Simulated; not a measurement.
# The vacancy V_Cl in ThCl4 (I4_1/amd) at charge +1, part 2 of 2

Aim: the structure, spin and electronic states of V_Cl in ThCl4 (I4_1/amd) with charge +1. The model is a cell of 40 host atoms with 1 Cl taken out.

Plane-wave PAW DFT, PBEsol; relaxation and single points of a defect supercell at fixed charge in a uniform background.

So far. Step 3 (Levels and charges at this geometry): Under PBEsol at the first k-point of a 2×2×2 shifted mesh, the highest filled state is spread over 26 of 39 atoms, and the lowest empty one, 3.79 eV above it, is spread over 4 of 39 atoms.

## 4. A variation (continued)

Relaxation path:

| step | energy less that of the first step (eV) | largest force component (eV/Å) |
| --- | --- | --- |
| 1 | 0.0000 | 1.9596 |
| 2 | -1.0741 | 0.7668 |
| 3 | -1.3892 | 0.3162 |
| 4 | -1.4843 | 0.1756 |
| 5 | -1.5195 | 0.1994 |
| 6 | -1.5337 | 0.1544 |
| 7 | -1.5396 | 0.0194 |
| 8 | -1.5396 | 0.0194 |
| 9 | -1.5406 | 0.0267 |
| 10 | -1.5411 | 0.0158 |

The atoms that moved most (Å, from the sites as typed, ahead of the random displacement, the mean shift of all atoms taken out):

| atom | dx | dy | dz | length |
| --- | --- | --- | --- | --- |
| Cl23 | -0.030 | 0.290 | -0.896 | 0.942 |
| Th4 | 0.002 | 0.277 | 0.317 | 0.421 |
| Cl37 | 0.008 | 0.420 | -0.001 | 0.420 |
| Cl24 | -0.300 | 0.197 | 0.126 | 0.381 |
| Th7 | 0.011 | -0.256 | -0.215 | 0.334 |
| Cl30 | 0.040 | -0.283 | -0.070 | 0.294 |
| Cl33 | -0.193 | -0.166 | -0.063 | 0.262 |
| Cl16 | -0.027 | -0.199 | 0.135 | 0.241 |

Final coordinates:

```xyz
39
Lattice="0.0000 8.4476 7.4971 8.4476 0.0000 7.4971 8.4476 8.4476 0.0000" Properties=species:S:1:pos:R:3 pbc="T T T"
Th   12.7114    8.4352    5.5815
Th    8.4439    4.2096    9.4210
Th    4.2071    8.4306    5.6290
Th    8.4479   12.9528    9.6837
Th   -0.0024   -0.0057   -0.0304
Th    4.1915    4.2220    3.7653
Th    8.4569    8.1958    7.2778
Th   12.7057   12.6571   11.3094
Cl    8.5333    2.6192    6.9624
Cl    4.3950    6.8959    3.2325
Cl   12.6803   15.3062   10.6993
Cl   10.0238    8.3940    4.9657
Cl    5.7823    4.1371    8.8758
Cl   10.0046    8.3999   12.5552
Cl    5.8557   12.7664    8.9116
Cl    6.8525    4.0292    4.4267
Cl   11.0810    8.2720    7.9521
Cl   15.3645   12.6561   11.8511
Cl    2.6449    8.3969    8.0500
Cl   12.8043    5.7899    6.1941
Cl    8.5836   10.0399    2.4112
Cl    4.1609    5.7574    6.1726
Cl    8.4165   10.3084    9.0192
Cl    8.1458    7.0816    2.5436
Cl   12.5184   11.0722    6.1701
Cl    8.5122    6.9357    9.7995
Cl    4.2262   11.0784    6.2284
Cl   14.2393    8.6056    8.0060
Cl    1.5392    4.2160    4.3353
Cl    5.8295    8.1686    7.9705
Cl   10.0388   12.8310   11.9685
Cl    4.3268    1.5767    3.1692
Cl    8.2533    5.6292    6.8811
Cl   12.5072   10.0217   10.7195
Cl    8.5179   14.1294    7.1422
Cl   11.1000    4.3190    8.8470
Cl    6.8871    8.8720    5.0684
Cl   11.0469   12.7206    8.9502
Cl    6.9254    8.3850   12.5363
```

With the change (free moment) the relaxation ends 0.000 eV above the first, level with it.

The relaxation ends 40 meV an atom lower than the displaced start, with a largest force component of 0.016 eV/Å. The starting moments have collapsed: the run ends non-magnetic.

## 5. A twin run

The same structure is run with another model, to see what that does to the forces and levels; the change is named below.

The input, qp1.try2/input.yaml:

```yaml
crystal:
  lattice:
    - [0.0, 8.44763865, 7.49706721]
    - [8.44763865, 0.0, 7.49706721]
    - [8.44763865, 8.44763865, 0.0]
  atoms:
    - { symbol: Th, position: [0.1192124, 0.62710199, 0.87718286] }
    - { symbol: Th, position: [0.37790795, 0.88021599, 0.11867636] }
[... 1 atom line left out ...]
    - { symbol: Th, position: [0.91237265, 0.38073763, 0.61846739] }
[... 2 atom lines left out ...]
    - { symbol: Th, position: [0.46981569, 0.50214189, 0.4983918] }
[... 4 atom lines left out ...]
    - { symbol: Cl, position: [0.23487302, 0.42917816, 0.75711467] }
[... 2 atom lines left out ...]
    - { symbol: Cl, position: [1.00332046, 0.18692948, 0.50529846] }
[... 1 atom line left out ...]
    - { symbol: Cl, position: [0.36392515, 0.69832947, 0.61278839] }
    - { symbol: Cl, position: [0.6302404, 0.95193005, 0.86609667] }
[... 4 atom lines left out ...]
    - { symbol: Cl, position: [0.71272864, 0.49068408, 0.50581194] }
[... 5 atom lines left out ...]
    - { symbol: Cl, position: [0.44822913, 0.13152926, 0.05000463] }
    - { symbol: Cl, position: [0.66980086, 0.39426511, 0.29505609] }
[... 4 atom lines left out ...]
    - { symbol: Cl, position: [0.80870099, 0.145415, 0.86137363] }
[... 1 atom line left out ...]
    - { symbol: Cl, position: [0.45526765, 0.22212844, 0.59262259] }
    - { symbol: Cl, position: [0.69619876, 0.49903351, 0.80789543] }
    - { symbol: Cl, position: [0.92263536, 0.75115418, 0.06811411] }
  host:
    repeats: [1, 1, 1]
    atoms:
      - { symbol: Th, position: [0.125, 0.625, 0.875] }
      - { symbol: Th, position: [0.375, 0.875, 0.125] }
      # ... 38 more atoms of the perfect host
total_charge: 1
basis:
  ecutwfc: 420
  xc_grid: 2
hamiltonian:
  xc: pbesol
  hubbard: { sites: [{ species: Th, l: f, u_eff: 3.0 }], double_counting: fll }
kpoints:
  mp_grid: { grid: [1, 1, 1] }
scf:
  occupations: { method: fixed }
  max_iter: 60
output:
  forces: true
  eigenvalues: true
  charged_corrections:
    epsilon: [4.06, 4.06, 3.65]
    static_epsilon: [11.69, 11.69, 6.61]
    defect_position: [0.620679, 0.30619, 0.69381]
```

Run with:

```
$ dft run input.yaml --threads 4 --pin off --max-ram 7536MiB --backend cpu --events-out ev --progress --plain --runs-dir out
```

The job ended after 9.3 s (4 threads of Arm Neoverse V1, shared host; peak memory 1.1 GiB; 34 s of CPU time).

The change under test: hamiltonian.hubbard. Keys that steer the run, such as step limits, occupations and the start, can differ too, as the input shows.

With another functional, other potentials or another cell content the total energies don't compare. The largest force component is 0.177 eV/Å, against 0.013 at the end of the first run.

From the caveats of place-levels on the PBEsol run of this state at a 2×2×2 shifted mesh, each cut to its opening words:

- charge +1: it parts from the run at its places by a charge that spreads by about 4 Å along one vector (1.6 Å or more is wide), by its potential at epsilon [4.06, 4.06, [...]
- charge +1: the far atoms show a dipole or second moment of the defect's charge, for which the correction takes or leaves out 0.103 eV: further moments aren't read, and [...]
- charge +1: its displacements don't fall off away from the defect: farther atoms stand 0.095 Å off the host's places

## 6. Summary of results

```yaml
charge: +1
total_moment: none, the run has no spin polarisation
energy_gained_in_the_first_finished_relaxation_of_this_state_as_set_up: 1.72 eV, from the randomly displaced start
largest_displacement_from_the_ideal_sites: 0.95 Å
atoms_nearest_to_the_centre: Cl 2.23, Th 2.94, Cl 3.01, Th 3.30, Cl 3.32, Cl 3.38, Cl 3.40 Å
highest_filled_state_at_the_first_k_point: spread over 26 of 39 atoms
lowest_empty_state_at_the_first_k_point: 3.79 eV above it, spread over 4 of 39 atoms
```

What this shows: At charge +1 the cell relaxes by 1.72 eV from its start (a figure that depends in part on that start) in its first finished relaxation; after the last one (PBEsol) atoms stand up to 0.95 Å from the ideal sites; at the first k-point the highest filled state is spread over 26 of 39 atoms and the lowest empty one lies 3.79 eV above it. place-levels (PBEsol) holds charge +1 at 0 μB, and puts (+1/0) at 3.61 eV above the valence top, with a gap of 3.72 eV. The energy fell by 1.720 eV from the randomly displaced start; against the sites as typed, Cl23 ends farthest off, by 0.95 Å, once the mean shift is taken out. Against a neutral run at the same places, place-levels reads the difference in charge as wide (4.04 Å where it is widest against the cell, wide from 1.62 Å); the carrier so read can be that of either run. With the change (free moment) the relaxation ends 0.000 eV above the first, level with it. What this leaves open: PBEsol makes the gap too small and tends to spread out bound carriers; spin–orbit coupling, which can matter with heavy atoms, is left out.

[Logs are printed without paths, hosts, clocks, repeated set-up lines and the standing remarks that a program may print on its own settings, such as how far it seeks lower states.]

[Hosts, paths, dates, database ids (printed as entryN), source tags and the programs' standing remarks are cut or masked in the printed files.]

[A defect's name tells the site on which it was built; relaxed atoms can leave that site.]

[For some hosts the program warned that the k-mesh of the response run may be too coarse for force constants and the static dielectric constant; such warnings are not shown here.]
